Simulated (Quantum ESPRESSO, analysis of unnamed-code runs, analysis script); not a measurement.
# V_F in ScF3 (R32): levels and formation energies (Quantum ESPRESSO)

At which Fermi levels does V_F in ScF3 (R32) change its charge? Model: a cell of 48 host atoms with 1 F taken out.

Calculated with Quantum ESPRESSO 7.5; Quantum ESPRESSO plane-wave DFT, PBEsol, GBRV 1.5 PBEsol potentials.

### Step 1. The starting structure

The cell holds 47 atoms: 12 Sc and 35 F. Its edges and angles: a = 8.978 Å, b = 8.978 Å, c = 11.352 Å, α = 71.6°, β = 71.6°, γ = 66.4°. It derives from ScF3 (space group R32). Nearest the centre at fractional (0.500, 0.667, 0.333): Sc6 at 2.01 Å, Sc5 at 2.01 Å, F13 at 2.84 Å, F23 at 2.84 Å, F14 at 2.84 Å, F38 at 2.84 Å, F22 at 2.84 Å, F20 at 2.84 Å.

Structure file:

```xyz
47
Lattice="-2.8381 4.9158 6.9558 5.6762 0.0000 6.9558 5.6762 9.8315 0.0000" Properties=species:S:1:pos:R:3 pbc="T T T"
Sc    0.0000    0.0000    0.0000
Sc    2.8381    1.6386    2.3186
Sc    5.6762    3.2772    4.6372
Sc    0.0000    3.2772    4.6372
Sc    2.8381    4.9158    6.9558
Sc    5.6762    6.5544    9.2743
F     1.4184    0.8205    1.1593
F     4.2565    2.4591    3.4779
F     7.0946    4.0977    5.7965
F     1.4184    4.0977    5.7965
F     4.2565    2.4591   10.4336
F     0.0014    4.9158    3.4779
F     2.8395    6.5544    5.7965
F     2.8395    3.2772    8.1150
F     0.0014    8.1930    8.1150
F     0.0014    4.9158   10.4336
F     2.8395    6.5544   12.7522
F     1.4184    2.4567    3.4779
F     4.2565    4.0953    5.7965
F     7.0946    5.7339    8.1150
F    -1.4198    4.0953    5.7965
F     1.4184    5.7339    8.1150
F     4.2565    7.3725   10.4336
Sc    2.8381    4.9158    0.0000
Sc    5.6762    6.5544    2.3186
Sc    8.5144    8.1930    4.6372
Sc    2.8381    8.1930    4.6372
Sc    5.6762    9.8315    6.9558
Sc    8.5144   11.4701    9.2743
F     4.2565    5.7363    1.1593
F     7.0946    7.3749    3.4779
F     9.9327    9.0134    5.7965
F     4.2565    9.0134    5.7965
F     7.0946   10.6520    8.1150
F     7.0946    7.3749   10.4336
F     2.8395    9.8315    3.4779
F     5.6776   11.4701    5.7965
F     5.6776    8.1930    8.1150
F     2.8395   13.1087    8.1150
F     2.8395    9.8315   10.4336
F     5.6776   11.4701   12.7522
F     4.2565    7.3725    3.4779
F     7.0946    9.0111    5.7965
F     9.9327   10.6497    8.1150
F     1.4184    9.0111    5.7965
F     4.2565   10.6497    8.1150
F     7.0946   12.2882   10.4336
```

Known beforehand: the electronic dielectric constant, 2.25, and the static one, (8.10, 8.10, 8.12) along x, y and z, from a response run on this crystal (DFPT, PBEsol, ph.x of Quantum ESPRESSO) at that run's own cell.

The cell's shortest repeat is 9.0 Å.

### Step 2. Quantum ESPRESSO: the charge states

Each charge needs its own total energy at its own relaxed structure. These runs start from structures relaxed at a lower cutoff in the same cell. A uniform background keeps charged cells neutral.

Method: Quantum ESPRESSO plane-wave DFT, PBEsol, GBRV 1.5 PBEsol potentials. One state in full; the table below says how the others differ.

pw.in reads:

```
&CONTROL
  calculation = 'relax'
  prefix = 'pwscf'
  outdir = './tmp'
  pseudo_dir = './pseudo'
  tprnfor = .true.
  disk_io = 'low'
  nstep = 70
  forc_conv_thr = 0.00097
  etot_conv_thr = 0.0001
/
&SYSTEM
  ibrav = 0
  nat = 47
  ntyp = 2
  ecutwfc = 40
  ecutrho = 324
  nbnd = 192
  occupations = 'fixed'
  tot_charge = 1
  nosym = .true.
/
&ELECTRONS
  conv_thr = 5d-08
  electron_maxstep = 100
  mixing_beta = 0.5
/
&IONS
  ion_dynamics = 'bfgs'
/
ATOMIC_SPECIES
Sc    44.9559 sc_pbesol_v1.uspp.F.UPF
F     18.9984 f_pbesol_v1.4.uspp.F.UPF
CELL_PARAMETERS angstrom
  -2.8381235718    4.9157743059    6.9557547279
   5.6762471436    0.0000001000    6.9557547274
   5.6762471436    9.8315484118    0.0000000010
ATOMIC_POSITIONS crystal
Sc    -0.0012382970   -0.0000534016    0.0001599551
Sc    -0.0004189392    0.3336214176    0.1667984377
[... 2 atom lines left out ...]
Sc     0.4994612317    0.4809334575    0.2422195891
Sc     0.4999507153    0.8527830334    0.4247669850
[... 4 atom lines left out ...]
F      0.5009438709    0.9995804478   -0.0084870062
F      0.4994961966   -0.0261016076    0.2448113831
F      0.4999504795    0.3599041736    0.4221743997
F      0.4995947465    0.6665083826    0.0898388265
[... 4 atom lines left out ...]
F      0.2558239243    0.5946727899    0.2970119337
F      0.2566920980    0.9018488289    0.4505949906
[... 1 atom line left out ...]
F      0.7427718504    0.4317308446    0.2163494396
F      0.7435310329    0.7389632058    0.3699567426
[... 9 atom lines left out ...]
F      0.4984806863    0.3340921682    0.6754818475
[... 4 atom lines left out ...]
F      0.4998721891    0.6671908521    0.5771745606
[... 8 atom lines left out ...]
F      0.7486651536    0.7460306059    0.8754680334
K_POINTS crystal
1
0.25 0.25 0.25 1.0
```

pp_potential.in reads:

```
&INPUTPP
  prefix = 'pwscf'
  outdir = './tmp'
  filplot = 'potential.dat'
  plot_num = 11
/
&PLOT
  nfile = 1
  filepp(1) = 'potential.dat'
  iflag = 3
  output_format = 6
  fileout = 'potential.cube'
/
```

The run is started by

```
> OMP_NUM_THREADS=1 mpirun -n 4 pw.x -in pw.in > pw.out
> OMP_NUM_THREADS=1 mpirun -n 4 pp.x -in pp_potential.in > pp_potential.out
```

Output:

```text
[shortened: banners, details of potentials and solvers, and blank lines are left out]
     one sub-group per band group will be used
     scalapack distributed-memory algorithm (size of sub-group:  2*  2 procs)
     bravais-lattice index     =            0
     lattice parameter (alat)  =      16.9657  a.u.
     unit-cell volume          =    5239.0685 (a.u.)^3
     number of atoms/cell      =           47
     number of atomic types    =            2
     number of electrons       =       376.00
     number of Kohn-Sham states=          192
     kinetic-energy cutoff     =      40.0000  Ry
     charge density cutoff     =     324.0000  Ry
     scf convergence threshold =      5.0E-08
     mixing beta               =       0.5000
     number of iterations used =            8  plain     mixing
     energy convergence thresh.=      1.0E-04
     force convergence thresh. =      9.7E-04
     Exchange-correlation= SLA  PW   PSX  PSC
                           (   1   4  10   8   0   0   0)
     nstep                     =           70
     crystal axes: (cart. coord. in units of alat)
               a(1) = (  -0.316124   0.547543   0.774766 )
               a(2) = (   0.632248   0.000000   0.774766 )
               a(3) = (   0.632248   1.095086   0.000000 )
     PseudoPot. # 1 for Sc read from file:
     sc_pbesol_v1.uspp.F.UPF
     Pseudo is Ultrasoft + core correction, Zval = 11.0
[...]
PseudoPot. # 2 for F  read from file:
     f_pbesol_v1.4.uspp.F.UPF
     Pseudo is Ultrasoft, Zval =  7.0
     atomic species   valence    mass     pseudopotential
     Sc               11.00    44.95590     Sc( 1.00)
     F                 7.00    18.99840     F ( 1.00)
[...]
Total force =     0.004508     Total SCF correction =     0.000030
[...]
number of scf cycles    =  11
     number of bfgs steps    =  10
     energy             old  =   -2837.2904052274 Ry
     energy             new  =   -2837.2904498675 Ry
     CASE: energy            _new < energy            _old
     new trust radius        =       0.0093752318 bohr
[...]
ATOMIC_POSITIONS (crystal)
Sc              -0.0017451436        0.0008635996        0.0004952119
[...]
Self-consistent Calculation
     iteration #  1     ecut=    40.00 Ry     beta= 0.50
     total energy              =   -2837.29048482 Ry
     estimated scf accuracy    <       0.00002721 Ry
     iteration #  2     ecut=    40.00 Ry     beta= 0.50
[...]
total energy              =   -2837.29048642 Ry
     estimated scf accuracy    <          3.3E-09 Ry
     iteration #  6     ecut=    40.00 Ry     beta= 0.50
[...]
k = 0.0989 0.1712 0.2420 ( 22353 PWs)   bands (ev):
   -46.6201 -46.6199 -46.2567 -46.2564 -46.1732 -46.1568 -46.1535 -46.1092
[...]
highest occupied, lowest unoccupied level (ev):    -0.3320    5.8624
!    total energy              =   -2837.29048642 Ry
     estimated scf accuracy    <          4.1E-10 Ry
[...]
convergence has been achieved in   6 iterations
     Forces acting on atoms (cartesian axes, Ry/au):
     atom    1 type  1   force =    -0.00047297   -0.00010928   -0.00005931
[...]
Total force =     0.003885     Total SCF correction =     0.000060
[...]
bfgs converged in  12 scf cycles and  11 bfgs steps
[...]
End of BFGS Geometry Optimization
     Final energy             =   -2837.2904864173 Ry
[...]
ATOMIC_POSITIONS (crystal)
Sc              -0.0017451436        0.0008635996        0.0004952119
[...]
JOB DONE.
```

The job ended after 12 min (4 MPI ranks of Arm Neoverse V1, shared host; peak memory 2.3 GiB).

The runs, on 4 MPI ranks of Arm Neoverse V1, shared host:

| charge | moment held (μB) | k-points | occupations | outcome | force calls | largest force component (eV/Å) | time |
| --- | --- | --- | --- | --- | --- | --- | --- |
| −1 | no spin | one point at (¼, ¼, ¼) | 0.01 eV wide | not converged | - | - | 9.9 min |
| +1 | no spin | one point at (¼, ¼, ¼) | fixed | converged | 12 | 0.021 | 12 min |
| 0 | 1 | one point at (¼, ¼, ¼) | fixed | converged | 2 | 0.020 | 4.4 min |

### Step 3. Corrections and levels

A charged cell interacts with its periodic copies and the background. The energy of a point charge, screened by the host's static dielectric constant, removes the leading part. The potential at far atoms (Gaussian weight of 0.7 Å), less the host's and less the model's, gives a shift, which enters times the charge.

The host is the defect-free supercell at the same k-points; band edges come from the unit cell, dense mesh. Chemical potentials: F (F2 molecule) and Sc (hcp), in the same program.

Quantum ESPRESSO, by state, in eV:

```
charge  moment (μB)  energy over the host, electrons at the valence top  point-charge term  shift at far sites  its spread  correction
    +1            0                                             658.546              0.273              -0.038       0.125       0.234
     0            1                                             664.457              0.000              -0.089       0.017       0.000
```

Potentials at atomic sites for charge +1, some of the atoms:

```
atom  distance from the model charge, at the starting site (Å)  potential less the host's (eV)  point-charge model (eV)
 Sc5                                                     2.226                          -0.554                   -0.281
 F12                                                     2.591                          -0.173                   -0.180
 F23                                                     2.698                          -0.169                   -0.162
 F38                                                     2.766                          -0.129                   -0.118
 F10                                                     4.123                          -0.928                    0.014
  F9                                                     4.130                           0.018                    0.010
 Sc2                                                     4.470                           0.033                    0.050
Sc29                                                     4.517                          -0.083                    0.092
 F21                                                     4.871                           0.037                    0.089
 F46                                                     4.894                           0.108                    0.106
 F40                                                     4.908                           0.089                    0.041
 F15                                                     4.912                           0.081                    0.031
  F7                                                     5.590                           0.133                    0.095
 F31                                                     5.668                           0.191                    0.129
Sc25                                                     6.018                           0.125                    0.120
 F36                                                     6.266                          -0.003                    0.126
```

Levels between the charges obtained, the lowest state of each, in eV from the valence top:

```csv
level,corrected,uncorrected
(+1/0),5.676,5.910
```

Limit set by the element alone; other compounds of these elements are not counted. Chemical potentials from the elements' reference states: F 0.00 eV, Sc -15.95 eV. Formation energy by charge state (F-rich; gap 6.28 eV):

```csv
charge,at valence top (eV),at conduction bottom (eV),correction included (eV)
+1,0.89,7.17,0.23
0,6.57,6.57,0.00
```

```csv
Fermi level (eV),lowest formation energy (eV)
0.00,0.89
0.57,1.46
1.14,2.03
1.71,2.60
2.28,3.17
2.85,3.74
3.43,4.32
4.00,4.89
4.57,5.46
5.14,6.03
5.71,6.57
6.28,6.57
```

Limit set by the element alone; other compounds of these elements are not counted. Chemical potentials from the elements' reference states: Sc 0.00 eV, F -5.32 eV. Formation energy by charge state (Sc-rich; gap 6.28 eV):

```csv
charge,at valence top (eV),at conduction bottom (eV),correction included (eV)
+1,-4.42,1.85,0.23
0,1.25,1.25,0.00
```

Fermi level (eV), lowest formation energy (eV) and a bar from the least value:
```
     0.00      -4.42 
     0.57      -3.85 ###
     1.14      -3.28 ######
     1.71      -2.71 #########
     2.28      -2.14 ############
     2.85      -1.57 ###############
     3.43      -1.00 ##################
     4.00      -0.43 #####################
     4.57       0.14 ########################
     5.14       0.71 ###########################
     5.71       1.25 ##############################
     6.28       1.25 ##############################
```

### Step 4. Outcome

| Item | Value |
| --- | --- |
| gap of the host | 6.28 eV |
| level (plus 1/0) | 5.68 eV above the valence top |
| formation energy at charge plus 1, Fermi level at the valence top, the exchanged atoms from their elements | 0.89 eV |
| formation energy at charge 0, Fermi level at the valence top, the exchanged atoms from their elements | 6.57 eV |

In words: With Quantum ESPRESSO, V_F has (+1/0) at 5.68 eV above the valence top, in a gap of 6.28 eV (charges 0 to +1 were run). The largest correction, 0.234 eV at charge +1, is 0.273 eV from the point charge and -0.038 eV from the shift. Runs at charge −1 gave no result, so steps to that charge are missing. The potential shift scatters over the far sites; times the charge that is up to 0.12 eV, a measure of how far the corrections hold. Under Sc-rich conditions the lowest formation energy of the charges run is negative for Fermi levels from 0.00 to 4.42 eV. The elemental reference is the F2 molecule, taken at 0 K, with no correction of the binding and no zero-point energy. Limits: one k-point off the zone centre stands for the whole zone; periodic copies of the defect are only 9.0 Å apart; PBEsol makes the gap too small and tends to spread out bound carriers.

[Logs are printed without paths, hosts, clocks, repeated set-up lines and the standing remarks that a program may print on its own settings, such as how far it seeks lower states.]

[Hosts, paths, dates, database ids (printed as entryN), source tags and the programs' standing remarks are cut or masked in the printed files.]

[Where a table of states has a column of steps, it counts the stored structures, which are thinned; the runs took as many ionic steps or more.]

[For some hosts the program warned that the k-mesh of the response run may be too coarse for force constants and the static dielectric constant; such warnings are not shown here.]
